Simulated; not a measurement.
# Collinear magnetic orders of GdGe2Rh2

A self-consistent run ends on one state, which hangs on the start. Several orders of GdGe2Rh2 are therefore started and their energies compared.

Main program and level: unnamed code; PBEsol with U = 6 eV on Gd f; plane-wave spin-polarised DFT, collinear, default PAW files, self-consistent single point.

**1. Starting point**

The structure is tetragonal, space group I4/mmm (No. 139). The conventional cell has a = 4.121 Å, b = 4.121 Å, c = 10.366 Å, α = 90.00°, β = 90.00°, γ = 90.00°. Nearest to Gd lie 8 Ge at 3.18 Å and 8 Rh at 3.31 Å. Ge has 4 Rh at 2.45 Å and 1 Ge at 2.54 Å and 4 Gd at 3.18 Å nearest. Nearest to Rh lie 4 Ge at 2.45 Å and 4 Rh at 2.91 Å and 4 Gd at 3.31 Å. Farther neighbours are not listed.

**2. Run 1 (ferro +)**

The density is converged from the given moments; the state reached depends on that start.

All moments start parallel, the simplest order.

File input.yaml:

```yaml
crystal:
  lattice:
    - [-2.06055207, 2.06055207, 5.18318019]
    - [2.06055207, -2.06055207, 5.18318019]
    - [2.06055207, 2.06055207, -5.18318019]
  atoms:
    - { symbol: Gd, position: [0.0, 0.0, 0.0], spin: 7.0 }
    - { symbol: Ge, position: [0.62270181, 0.62270181, 0.0] }
    - { symbol: Ge, position: [0.37729819, 0.37729819, 0.0] }
    - { symbol: Rh, position: [0.75, 0.25, 0.5] }
    - { symbol: Rh, position: [0.25, 0.75, 0.5] }
magnetization:
  spin_polarized: true
kpoints:
  mp_grid: { grid: [14, 14, 14] }
hamiltonian:
  xc: pbesol
  hubbard:
    sites: [{ species: Gd, l: f, u_eff: 6.0 }]
    projectors: ortho-atomic
scf:
  occupations: { method: fermi_dirac, width: 0.1 }
  lower_state_search: "off"
checkpoint:
  write: ground.run
  compress: false
  write_wavefunctions: false
  write_every: 100000
```

Launch:

```bash
$ dft run input.yaml --threads 4 --pin off --max-ram 8192MiB --backend cpu --events-out ev --progress --plain --runs-dir out
```

Numbers of over 12 decimals in the logs are rounded to 6 here.

The program printed:

```text
basis.fft_grid_basis auto: the FFT boxes are laid along the combinations [[1, 0, 1], [0, 1, 1], [0, 0, 1]] of the cell's own vectors, 4.121, 4.121 and 5.946 Å long. The dense box has 30×30×40 points. Along the cell's own vectors, as sized, it would have 40×40×40, 1.78 times as many. Of the 16 symmetry operations that the crystal satisfies within crystal.symmetry.tolerance (time reversal apart; of a slab, those that k [...]
Engine: dft, aarch64-unknown-linux-gnu
Pseudopotentials: kind: paw
Pseudopotential: Gd, paw, valence charge 18, recommended cutoff 420 eV (normal), Gd.paw
Pseudopotential: Ge, paw, valence charge 14, recommended cutoff 420 eV (normal), Ge.paw
Pseudopotential: Rh, paw, valence charge 17, recommended cutoff 420 eV (normal), Rh.paw
Functional definition: PBEsol
  exchange = pbesol_x
  correlation = pbesol_c
Crystal: 5 atoms, lattice volume = 88.029 Å³
Basis set: ecut = 420 eV, 1693 PW (Γ), FFT grids on a1+a3, a2+a3, a3
Bands: 53, of which v1, the nominal top of the filled ones, is band 40 counted from 1 (39 counted from 0)
Symmetry: 16 space group operations
Space group: I4/mmm (ITA 139), of the structure as read, at distance tolerance 4.4e-5 Å
Magnetic group: BNS 139.531 (UNI 1191), of the structure as read, at distance tolerance 4.4e-5 Å
k-points: 244 of 2744
Non-local potential: Gd, projectors of the file, l = 0: 3, l = 1: 2, l = 2: 2, l = 3: 3
Non-local potential: Ge, projectors of the file, l = 0: 2, l = 1: 2, l = 2: 3, l = 3: 1
Non-local potential: Rh, projectors of the file, l = 0: 3, l = 1: 2, l = 2: 2, l = 3: 1
PAW form: soft (Blöchl's): semilocal exchange-correlation on the pseudo side does not see the compensation charge
PAW frozen core: Gd, regenerated for the run's functional, and the local potential with it (the file was generated under x = pbe(κ = 0.804, μ = 0.219515), c = pbe(β = 0.066725))
PAW frozen core: Ge, regenerated for the run's functional, and the local potential with it (the file was generated under x = pbe(κ = 0.804, μ = 0.219515), c = pbe(β = 0.066725))
PAW frozen core: Rh, regenerated for the run's functional, and the local potential with it (the file was generated under x = pbe(κ = 0.804, μ = 0.219515), c = pbe(β = 0.066725))
PAW one-centre angular grid: Gd, 590 points (default); XC on 64 Gauss nodes
PAW one-centre angular grid: Ge, 590 points (default); XC on 64 Gauss nodes
PAW one-centre angular grid: Rh, 590 points (default); XC on 64 Gauss nodes
Initial density: superposition of atomic densities (chi_scale 0.1, normalization cell, long waves kept (reshape's long-wave potential 0.00 eV rms))
Starting moments: Σ|m| = 7 μB on 1 of 5 sites
Initial wavefunctions: pseudopotential atomic-orbital guess
Functional: x = pbesol(κ = 0.804, μ = 0.123457), c = pbesol(β = 0.046)
SCF iter   1: F=—  HF=-30418.748222 eV  |F-HF|=—  |Δ(HF+E_count)|=         —  Δρ=1.75e-1 (↑1.75e-1 ↓1.48e-1)  dr2=5.02e1  dr2_m=1.51e1  M=7.019 μB ∫|m|=7.245 μB  β_m=1.00  ethr=3.10e-3  ⟨swp⟩=6.1  Hψ=85373  notcnv=0  defer=7
preconditioner: auto → Kerker (q_TF=auto, 2.685 Å⁻¹)  [metal: Δε(μ)=0.003 eV  Ē_g=14.824 eV  σ=0.100 eV  W_gap=0.01  n_scr=32 (ndim 8)  ℏωp=31.2 eV  f_vac=0.000  D(μ)=7.75/eV (n_scr^D=102)]
spin=Collinear: Kerker preconditioning applied to the charge; magnetization (m = ρ↑ − ρ↓) channel mixes plain (no charge-response kernel on spin).
SCF iter   2: F=—  HF=-30413.073604 eV  |F-HF|=—  |Δ(HF+E_count)|=    5.67e0  Δρ=6.82e-2 (↑3.58e-2 ↓6.82e-2)  dr2=2.69e0  dr2_m=1.68e0  M=7.264 μB ∫|m|=7.418 μB  β_m=1.00  ethr=3.10e-3  ⟨swp⟩=3.5  Hψ=58273  notcnv=0  defer=513
SCF iter   3: F=—  HF=-30413.146545 eV  |F-HF|=—  |Δ(HF+E_count)|=   7.29e-2  Δρ=1.82e-2 (↑1.32e-2 ↓1.82e-2)  dr2=5.73e-1  dr2_m=1.95e-2  M=7.257 μB ∫|m|=7.368 μB  β_m=1.00  ethr=3.10e-3  ⟨swp⟩=2.6  Hψ=42020  notcnv=0  defer=1226
SCF iter   4: F=—  HF=-30415.039561 eV  |F-HF|=—  |Δ(HF+E_count)|=    1.89e0  Δρ=7.87e-3 (↑7.69e-3 ↓7.87e-3)  dr2=1.62e-1  dr2_m=2.03e-4  M=7.250 μB ∫|m|=7.335 μB  β_m=0.30  ethr=7.17e-4  ⟨swp⟩=2.3  Hψ=46142  notcnv=0  defer=1309
Mixer restart at iter 4: flushing history
spin-set hold released at iteration 4 (site moments contracting): the magnetisation degrees of freedom join the quasi-Newton model from the next iteration; the mixer history was flushed
SCF iter   5: F=—  HF=-30416.014492 eV  |F-HF|=—  |Δ(HF+E_count)|=   9.75e-1  Δρ=6.03e-3 (↑6.03e-3 ↓5.65e-3)  dr2=9.23e-2  dr2_m=4.32e-4  M=7.246 μB ∫|m|=7.327 μB  β_m=0.64  ethr=2.03e-4  ⟨swp⟩=2.2  Hψ=38215  notcnv=0  defer=1313
SCF iter   6: F=—  HF=-30416.931912 eV  |F-HF|=—  |Δ(HF+E_count)|=   9.17e-1  Δρ=1.90e-3 (↑1.90e-3 ↓1.39e-3)  dr2=7.59e-3  dr2_m=7.45e-4  M=7.241 μB ∫|m|=7.311 μB  β_m=0.76  ethr=1.15e-4  ⟨swp⟩=2.6  Hψ=47274  notcnv=0  defer=1296
SCF iter   7: F=—  HF=-30416.930624 eV  |F-HF|=—  |Δ(HF+E_count)|=   1.29e-3  Δρ=8.20e-4 (↑8.20e-4 ↓7.59e-4)  dr2=2.82e-3  dr2_m=5.75e-5  M=7.243 μB ∫|m|=7.313 μB  β_m=0.83  ethr=9.49e-6  ⟨swp⟩=2.2  Hψ=41495  notcnv=0  defer=1256
SCF iter   8: F=—  HF=-30416.930101 eV  |F-HF|=—  |Δ(HF+E_count)|=   5.23e-4  Δρ=3.87e-4 (↑3.87e-4 ↓3.66e-4)  dr2=6.46e-4  dr2_m=1.07e-6  M=7.245 μB ∫|m|=7.315 μB  β_m=0.83  ethr=3.52e-6  ⟨swp⟩=2.5  Hψ=43009  notcnv=0  defer=1242
SCF iter   9: F=—  HF=-30416.929993 eV  |F-HF|=—  |Δ(HF+E_count)|=   1.08e-4  Δρ=1.20e-4 (↑1.20e-4 ↓1.13e-4)  dr2=6.52e-5  dr2_m=1.93e-7  M=7.246 μB ∫|m|=7.315 μB  β_m=0.91  ethr=8.08e-7  ⟨swp⟩=2.0  Hψ=40202  notcnv=0  defer=1216
SCF iter  10: F=—  HF=-30416.929988 eV  |F-HF|=—  |Δ(HF+E_count)|=   4.78e-6  Δρ=6.42e-5 (↑6.42e-5 ↓4.15e-5)  dr2=1.46e-5  dr2_m=5.15e-7  M=7.246 μB ∫|m|=7.316 μB  β_m=0.76  ethr=8.15e-8  ⟨swp⟩=2.0  Hψ=35875  notcnv=0  defer=1207
SCF iter  11: F=—  HF=-30416.929978 eV  |F-HF|=—  |Δ(HF+E_count)|=   1.05e-5  Δρ=1.50e-5 (↑1.36e-5 ↓1.50e-5)  dr2=2.23e-6  dr2_m=1.65e-8  M=7.246 μB ∫|m|=7.316 μB  β_m=0.88  ethr=1.83e-8  ⟨swp⟩=2.0  Hψ=40406  notcnv=0  defer=1207
SCF iter  12: F=—  HF=-30416.929977 eV  |F-HF|=—  |Δ(HF+E_count)|=   1.66e-7  Δρ=5.90e-6 (↑5.90e-6 ↓5.78e-6)  dr2=3.04e-7  dr2_m=2.02e-10  M=7.246 μB ∫|m|=7.316 μB  β_m=0.93  ethr=2.79e-9  ⟨swp⟩=2.0  Hψ=39904  notcnv=0  defer=1207
iter 13 met the thresholds in force, and the SCF goes on: an eigenvalue changes by 0.81 meV, over its tolerance of 0.50 meV (output.eigenvalues, Limitations)
SCF iter  13: F=-30416.929977 eV  HF=-30416.929977 eV  |F-HF|=7.69e-8  |Δ(HF+E_count)|=   5.29e-8  Δρ=2.94e-6 (↑2.94e-6 ↓2.55e-6)  dr2=2.87e-8  dr2_m=6.82e-10  M=7.246 μB ∫|m|=7.316 μB  β_m=0.76  ethr=1.25e-10  ⟨swp⟩=3.0  Hψ=60262  notcnv=0
SCF iter  14: F=-30416.929977 eV  HF=-30416.929977 eV  |F-HF|=2.80e-10  |Δ(HF+E_count)|=   3.25e-8  Δρ=7.24e-7 (↑6.65e-7 ↓7.24e-7)  dr2=1.85e-9  dr2_m=1.26e-11  M=7.246 μB ∫|m|=7.316 μB  ethr=3.59e-11  ⟨swp⟩=1.1  Hψ=68409  notcnv=0
SCF 1 converged in 14 iterations: F = -30416.929977 eV  dr2 = 1.85e-9
  greatest PAW one-centre occupation: 1.000 electrons in one spin orbital (limit 2), on the Rh atom at site 4 (counted from 0), in its partial waves of l = 0
SCF converged after 14 iterations
an eigenvalue changed by more than its tolerance at an iteration that met the thresholds in force, so the SCF went on 1 time: the last check found none over its tolerance
Magnetization: 7.2464 μB (43.6232 up, 36.3768 down)
Absolute magnetization: 7.3143 μB (∫|ρ↑−ρ↓|, with the PAW one-centre terms)
Spin contamination: 0.0600 ħ² per cell (⟨S²⟩ above its minimum at these occupations)
Per-site moments (μB) at R_I (Å): [(7.110283, 1.311572), (-0.00625261, 1.009342), (-0.00625261, 1.009342), (0.00400263, 1.009342), (0.00400263, 1.009342)]
Free energy (F): -30416.929977 eV
Harris-Foulkes:  -30416.929977 eV  (|F-HF|=2.80e-10)
Internal energy: -30416.850163 eV  (E = F + TS)
E sigma→0 (E₀):  -30416.890070 eV
Entropy (-TS):   -0.079814 eV (-15.963 meV/atom)
Fermi energy:    16.429067 eV
--- Per-component energies (eV) ---
  E_band       = -435.543963
  E_kinetic    = 1782.123820
  E_local      = -9936.709467  (includes V_loc(G=0)·N_el)
  E_nonlocal   = 1844.113995
  E_hartree    = 4059.070384
  E_xc         = -827.162855
  E_vxc        = -943.568512  (∫ρ·V_xc dr)
  E_hubbard    = 0.098555  (on-site DFT+U / exact-exchange correction)
  E_vhub       = -20.861053  (the Hubbard potential's part of the band-sum identity)
  E_paw        = -17354.265198  (= ΣΔE_a)
  E_vpaw       = -1278.784362  (= ΣTr[D̂ρ^β])
  E_aug_tail   = 0.002393  (compensation charges beyond the density's cutoff)
  E_ewald      = -9987.171232
  E_core_change = 3.049443  (= ΣΔE_core)
  E_smearing   = -0.079814  (= −TS)
  E_closure    = 0.000000  (closes the sum)
  Σ components = -30416.929977   (vs F -30416.929977, Δ=0.00e0)
Occupation matrices written to <dir>
```

The job ended after 58 s (4 threads of Arm Neoverse V1, shared host; peak memory 1.9 GiB; 3.7 min of CPU time).

In the SCF lines HF is the Harris–Foulkes energy and dr2 the Hartree energy of the density residual, in eV; the loop may stop once dr2 is under the threshold and the program's other checks hold. Hψ counts applications of the Hamiltonian.

Site moment by atom:

| atom | site moment (μB) |
| --- | --- |
| Gd1 | 7.11 |
| Ge2 | -0.01 |
| Ge3 | -0.01 |
| Rh4 | 0.00 |
| Rh5 | 0.00 |

The run ends ferromagnetic, with moments up to 7.11 μB.

**3. Run 2 (antiferro q=(0,0,1/2) +−)**

Wavevectors q are in fractions of the reciprocal vectors of the first cell as typed.

Opposed moments come next; the k mesh has the same density, so that energies compare.

This order needs a doubled cell of 10 atoms.

input.yaml, the sections that differ from step 2:

```yaml
crystal:
  lattice:
    - [-2.06055207, 2.06055207, 5.18318019]
    - [2.06055207, -2.06055207, 5.18318019]
    - [4.12110414, 4.12110414, -10.36636038]
  atoms:
    - { symbol: Gd, position: [0.0, 0.0, 0.0], spin: 7.0 }
    - { symbol: Gd, position: [0.0, 0.0, 0.5], spin: -7.0 }
    - { symbol: Ge, position: [0.62270181, 0.62270181, 0.0] }
    - { symbol: Ge, position: [0.62270181, 0.62270181, 0.5] }
    - { symbol: Ge, position: [0.37729819, 0.37729819, 0.0] }
    - { symbol: Ge, position: [0.37729819, 0.37729819, 0.5] }
    - { symbol: Rh, position: [0.75, 0.25, 0.25] }
    - { symbol: Rh, position: [0.75, 0.25, 0.75] }
    - { symbol: Rh, position: [0.25, 0.75, 0.25] }
    - { symbol: Rh, position: [0.25, 0.75, 0.75] }
kpoints:
  mp_grid: { grid: [14, 14, 7] }
# magnetization, hamiltonian, scf, checkpoint: as in step 2
```

The program printed:

```text
[...]
Crystal: 10 atoms, lattice volume = 176.057 Å³
Basis set: ecut = 420 eV, 3419 PW (Γ), FFT grids on a1+a2+a3, a2, −a1+a2
Bands: 105, of which v1, the nominal top of the filled ones, is band 80 counted from 1 (79 counted from 0)
Symmetry: 8 space group operations
[...]
k-points: 228 of 1372
[...]
Starting moments: Σ|m| = 14 μB on 2 of 10 sites
Starting magnetic order: antiferromagnet; a translation exchanges its spin sublattices: spin-degenerate at every k-point
[...]
SCF iter   1: F=—  HF=-60837.707244 eV  |F-HF|=—  |Δ(HF+E_count)|=         —  Δρ=1.62e-1 (↑1.62e-1 ↓1.62e-1)  dr2=1.02e2  dr2_m=3.00e1  M=0.000 μB ∫|m|=14.746 μB  β_m=1.00  ethr=3.10e-3  ⟨swp⟩=5.8  Hψ=80668  notcnv=0  defer=132
[...]
SCF iter  14: F=-60833.868935 eV  HF=-60833.868935 eV  |F-HF|=5.82e-10  |Δ(HF+E_count)|=   6.77e-8  Δρ=7.14e-7 (↑7.14e-7 ↓7.14e-7)  dr2=4.13e-9  dr2_m=1.83e-11  M=0.000 μB ∫|m|=14.713 μB  ethr=4.67e-11  ⟨swp⟩=3.0  Hψ=48152  notcnv=0
SCF 1 converged in 14 iterations: F = -60833.868935 eV  dr2 = 4.13e-9
[...]
SCF converged after 14 iterations
Magnetization: 0.0000 μB (80.0000 up, 80.0000 down)
Absolute magnetization: 14.7147 μB (∫|ρ↑−ρ↓|, with the PAW one-centre terms)
[...]
Per-site moments (μB) at R_I (Å): [(7.120740, 1.311572), (-7.120740, 1.311572), (1.2795794948327663e-5, 1.009342), (-1.2795794948214173e-5, 1.009342), (1.2795794948544942e-5, 1.009342), (-1.2795794948186197e-5, 1.009342), (1.1373816140665386e-17, 1.009342), (3.949147848891081e-17, 1.009342), (6.271795900940363e-17, 1.009342), (-2.5838657337931177e-17, 1.009342)]
Free energy (F): -60833.868935 eV
[...]
Internal energy: -60833.714795 eV  (E = F + TS)
E sigma→0 (E₀):  -60833.791865 eV
Entropy (-TS):   -0.154140 eV (-15.414 meV/atom)
Fermi energy:    16.426015 eV
[...]
Occupation matrices written to <dir>
```

Wall time 2.1 min (4 threads); peak memory 5.5 GiB; 8.3 min of CPU time.

Site moment by atom:

| atom | site moment (μB) |
| --- | --- |
| Gd1 | 7.12 |
| Gd2 | -7.12 |
| Ge3 | 0.00 |
| Ge4 | 0.00 |
| Ge5 | 0.00 |
| Ge6 | 0.00 |
| Rh7 | 0.00 |
| Rh8 | 0.00 |
| Rh9 | 0.00 |
| Rh10 | 0.00 |

The run ends antiferromagnetic, with moments up to 7.12 μB, 0.898 meV an atom below the first run in free energy.

(Continued in part 2 of 2.)

[Logs and program files are shortened in this print: banners, set-up blocks, solver, clock and traceback lines can be left out without a mark of their own.]

[Logs are printed without paths, hosts, clocks, repeated set-up lines and the standing remarks that a program may print on its own settings, such as how far it seeks lower states.]

[Hosts, paths, dates, database ids (printed as entryN), source tags and the programs' standing remarks are cut or masked in the printed files.]

[Where a cell is said to come from a database of computed structures, the database is the Materials Project.]
